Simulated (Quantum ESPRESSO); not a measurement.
# Angle-resolved view of the (100) face of wurtzite CdS (12-atom slab), part 4 of 6

How far below the vacuum do the levels of the (100) face of wurtzite CdS (12-atom slab) lie, and where along the normal do they sit? Spin–orbit coupling is left out of the bands unless a step names it.

Quantum ESPRESSO 7.5; DFT, PBEsol, plane waves, ultrasoft GBRV pseudopotentials, scalar-relativistic.

So far, gap on the k-mesh (eV): step 3 (self-consistent run) 1.39.

**5. Projected DOS and spectra (continued)**

Maxima picked by a test of local sharpness, so broad peaks and shoulders can be missing; peaks within 0.45 eV of a curve's cut are left out. Valence peaks, by row:

| photon energy (eV) | binding energy (eV) | height (% of the maximum within 13 eV) | main shell | its share (%) |
| --- | --- | --- | --- | --- |
| 21.2 | 7.561 | 100 | Cd 4d | 88.43 |
| 21.2 | 3.911 | 38.63 | S 3p | 94.62 |
| 21.2 | 3.061 | 22.66 | S 3p | 93.44 |
| 21.2 | 2.161 | 45.93 | S 3p | 93.85 |
| 21.2 | 1.311 | 76.97 | S 3p | 95.44 |
| 21.2 | 0.9111 | 75.71 | S 3p | 96.26 |
| 60 | 7.611 | 100 | Cd 4d | 99.58 |
| 1487 | 11.96 | 8.258 | S 3s | 75.89 |
| 1487 | 7.561 | 100 | Cd 4d | 99.34 |
| 1487 | 1.311 | 4.304 | S 3p | 48.74 |
| 5950 | 11.96 | 24.32 | S 3s | 86.27 |
| 5950 | 7.561 | 100 | Cd 4d | 98.41 |
| 5950 | 3.911 | 10.58 | Cd 5s | 69.42 |
| 5950 | 3.111 | 5.418 | Cd 5s | 54.57 |
| 5950 | 2.211 | 5.233 | Cd 5s | 33.49 |
| 5950 | 1.311 | 5.441 | Cd 4d | 30.89 |
| 9252 | 11.96 | 39.74 | S 3s | 87.63 |
| 9252 | 7.561 | 100 | Cd 4d | 97.3 |
| 9252 | 3.911 | 19.89 | Cd 5s | 80.28 |
| 9252 | 3.111 | 9.594 | Cd 5s | 67.02 |
| 9252 | 2.211 | 8.242 | Cd 5s | 46.24 |
| 9252 | 1.311 | 7.332 | Cd 5s | 27.08 |

Shapes are the site's partial DOS without matrix elements, which overweights lines from ligand s bands. Table of intensity by emission energy less the core level's binding energy, zero at the valence-band maximum; read off at these points; values in % of the unpolarised maximum:

| emission energy less the core level's binding energy (eV) | S K-beta | S K-beta, E along x | S K-beta, E along y | S K-beta, E along z | S L2,3 |
| --- | --- | --- | --- | --- | --- |
| -12.50 | 0.552 | 0.506 | 0.612 | 0.539 | 49.3 |
| -12.00 | 0.709 | 0.620 | 0.745 | 0.763 | 99.5 |
| -11.50 | 0.817 | 0.698 | 0.803 | 0.952 | 76.6 |
| -11.00 | 0.782 | 0.751 | 0.787 | 0.807 | 17.1 |
| -10.50 | 0.850 | 0.882 | 0.872 | 0.796 | 5.48 |
| -10.00 | 1.04 | 1.12 | 1.08 | 0.927 | 2.80 |
| -9.50 | 1.40 | 1.55 | 1.45 | 1.19 | 1.75 |
| -9.00 | 2.15 | 2.48 | 2.23 | 1.73 | 1.26 |
| -8.50 | 4.20 | 5.14 | 4.32 | 3.13 | 1.09 |
| -8.00 | 10.1 | 11.9 | 10.9 | 7.48 | 1.91 |
| -7.59 | 13.7 | 14.5 | 15.3 | 11.3 | 3.89 |
| -7.50 | 13.4 | 14.1 | 14.9 | 11.2 | 4.05 |
| -7.00 | 8.52 | 9.06 | 8.71 | 7.79 | 8.76 |
| -6.50 | 4.91 | 5.15 | 4.95 | 4.62 | 4.53 |
| -6.00 | 4.07 | 4.34 | 4.23 | 3.63 | 0.837 |
| -5.50 | 4.96 | 5.38 | 5.28 | 4.22 | 0.474 |
| -5.00 | 8.23 | 9.08 | 9.08 | 6.52 | 0.393 |
| -4.50 | 19.4 | 22.4 | 21.7 | 14.2 | 0.652 |
| -4.00 | 41.0 | 47.6 | 43.9 | 31.4 | 3.05 |
| -3.50 | 40.6 | 45.5 | 41.3 | 35.0 | 2.86 |
| -3.00 | 39.6 | 39.9 | 41.5 | 37.4 | 3.64 |
| -2.50 | 50.5 | 51.8 | 50.6 | 49.1 | 2.66 |
| -2.00 | 69.2 | 70.7 | 65.5 | 71.4 | 2.34 |
| -1.50 | 90.8 | 87.5 | 97.6 | 87.3 | 1.68 |
| -1.39 | 95.5 | 88.5 | 105 | 93.4 | 1.88 |
| -1.29 | 98.4 | 87.9 | 108 | 99.4 | 1.96 |
| -1.19 | 99.8 | 86.4 | 107 | 105 | 1.90 |
| -1.00 | 98.5 | 81.7 | 98.1 | 116 | 1.71 |
| -0.79 | 91.4 | 72.6 | 81.3 | 120 | 1.62 |
| -0.50 | 71.2 | 56.0 | 56.7 | 101 | 0.877 |
| 0.00 | 28.3 | 28.1 | 21.5 | 35.4 | 0.142 |
| 0.50 | 10.9 | 10.6 | 8.95 | 13.1 | 0.0945 |
| 1.00 | 5.82 | 5.44 | 5.09 | 6.93 | 0.0797 |

Sums over each group's atoms; left-over states aren't shared out by site. Site centres, by row:

| group | element | shell | occupied states | centre of occupied part (eV) | centre up to the window's top (eV) |
| --- | --- | --- | --- | --- | --- |
| layer 1 | Cd | 4d | 9.947 | -7.569 | -7.535 |
| layer 1 | Cd | 5s | 0.7686 | -4.605 | 0.1008 |
| layer 1 | Cd | 5p | 1.046 | -5.05 | 1.278 |
| layer 1 | S | 3s | 1.649 | -10.58 | -8.929 |
| layer 1 | S | 3p | 4.525 | -1.821 | -0.8963 |
| layer 2 | Cd | 4d | 9.947 | -7.065 | -7.04 |
| layer 2 | Cd | 5s | 0.7274 | -4.661 | 0.5938 |
| layer 2 | Cd | 5p | 1.192 | -4.768 | 0.5566 |
| layer 2 | S | 3s | 1.59 | -11.44 | -9.172 |
| layer 2 | S | 3p | 4.506 | -2.623 | -1.58 |
| layer 3 | Cd | 4d | 9.953 | -7.324 | -7.296 |
| layer 3 | Cd | 5s | 0.7159 | -4.979 | 0.4492 |
| layer 3 | Cd | 5p | 1.212 | -5.004 | 0.1415 |
| layer 3 | S | 3s | 1.594 | -11.22 | -9.005 |
| layer 3 | S | 3p | 4.523 | -2.379 | -1.453 |
| middle | Cd | 4d | 9.953 | -7.324 | -7.296 |
| middle | Cd | 5s | 0.7159 | -4.979 | 0.4492 |
| middle | Cd | 5p | 1.212 | -5.004 | 0.1415 |
| middle | S | 3s | 1.594 | -11.22 | -9.005 |
| middle | S | 3p | 4.523 | -2.379 | -1.453 |
| other layers | Cd | 4d | 19.89 | -7.317 | -7.287 |
| other layers | Cd | 5s | 1.496 | -4.632 | 0.3485 |
| other layers | Cd | 5p | 2.238 | -4.9 | 0.9504 |
| other layers | S | 3s | 3.24 | -11 | -9.051 |
| other layers | S | 3p | 9.031 | -2.221 | -1.236 |

Window up to 6.2 eV. Shell moments, by row:

| element | shell | occupied states an atom | centre of occupied part (eV) | rms width of occupied part (eV) | centre up to the window's top (eV) | rms width up to the window's top (eV) |
| --- | --- | --- | --- | --- | --- | --- |
| Cd | 4d | 9.949 | -7.319 | 1.169 | -7.29 | 1.305 |
| Cd | 5s | 0.7373 | -4.744 | 3.164 | 0.3824 | 4.841 |
| Cd | 5p | 1.15 | -4.936 | 4.433 | 0.7021 | 5.589 |
| S | 3s | 1.611 | -11.07 | 2.432 | -9.036 | 5.628 |
| S | 3p | 4.518 | -2.274 | 1.843 | -1.308 | 2.916 |

The spectra weight each projected shell by its atomic cross section (Dirac–Hartree–Slater) and angular factor, for linear light with the analyser at 0° from the polarisation. Broadening, on top of any smearing of the DOS itself: a Gaussian of 0.15 eV and a Lorentzian of 0.05 eV plus 0.03 times the binding energy (full widths). Each atom is damped by exp[−depth/(λ cos θ)], θ = 0° from the normal, λ from the universal curve. Curves are cut 10 eV under the photon energy, above any shell that the free atom's threshold puts out of reach, or at the lower edge of the window: 10.6 eV at 21.2 eV, 12.8 eV at 60 eV, 12.8 eV at 1486.7 eV, 12.8 eV at 5950 eV and 12.8 eV at 9251.7 eV. Dipole terms alone, which is rough above 3 keV; no background, satellites or final-state effects.

Share of each shell in the spectrum's area (%), by photon energy:

| shell | 21.2 eV | 60 eV | 1486.7 eV | 5950 eV | 9251.7 eV |
| --- | --- | --- | --- | --- | --- |
| Cd 4d | 36.7 | 93.7 | 87.9 | 71.1 | 58.4 |
| Cd 5s | 0.0 | 0.1 | 1.2 | 6.8 | 12.3 |
| Cd 5p | 1.7 | 0.0 | 0.6 | 1.8 | 2.4 |
| S 3s | 0.0 | 2.1 | 6.7 | 18.2 | 25.1 |
| S 3p | 61.6 | 4.0 | 3.7 | 2.1 | 1.7 |

Cross sections used, in Mb an electron:

| shell | 21.2 eV | 60 eV | 1486.7 eV | 5950 eV | 9251.7 eV |
| --- | --- | --- | --- | --- | --- |
| Cd 4d | 0.96 | 2.1 | 0.0026 | 3.2e-5 | 6.4e-6 |
| Cd 5s | 0.0084 | 0.029 | 3.6e-4 | 2.6e-5 | 1.0e-5 |
| Cd 5p | 0.15 | 0.0089 | 1.2e-4 | 5.6e-6 | 1.7e-6 |
| S 3s | - | 0.19 | 9.8e-4 | 3.4e-5 | 1.0e-5 |
| S 3p | 1.1 | 0.18 | 2.5e-4 | 2.5e-6 | 5.0e-7 |

Wall times in the study that this comes from, which may hold more runs than are used here (PBEsol, CdS, 12 atoms, k-mesh 6×4×1, cutoff 544.2 eV), all on 4 MPI ranks of Arm Neoverse V1, shared host:

| program | run | wall time |
| --- | --- | --- |
| Quantum ESPRESSO's pw.x | SCF | 3.4 min |
| Quantum ESPRESSO's projwfc.x | projections | 2.8 s |

Each time is that of one step. Some steps read the files of earlier runs, which need not all be listed here.

(Continued in part 5 of 6.)

[Hosts, paths, dates, database ids (printed as entryN), source tags and the programs' standing remarks are cut or masked in the printed files.]

[Maps of the electrostatic potential energy from the unnamed code leave out the sawtooth potential of an applied field or a dipole correction, so their vacuum need not be flat; work functions include it.]
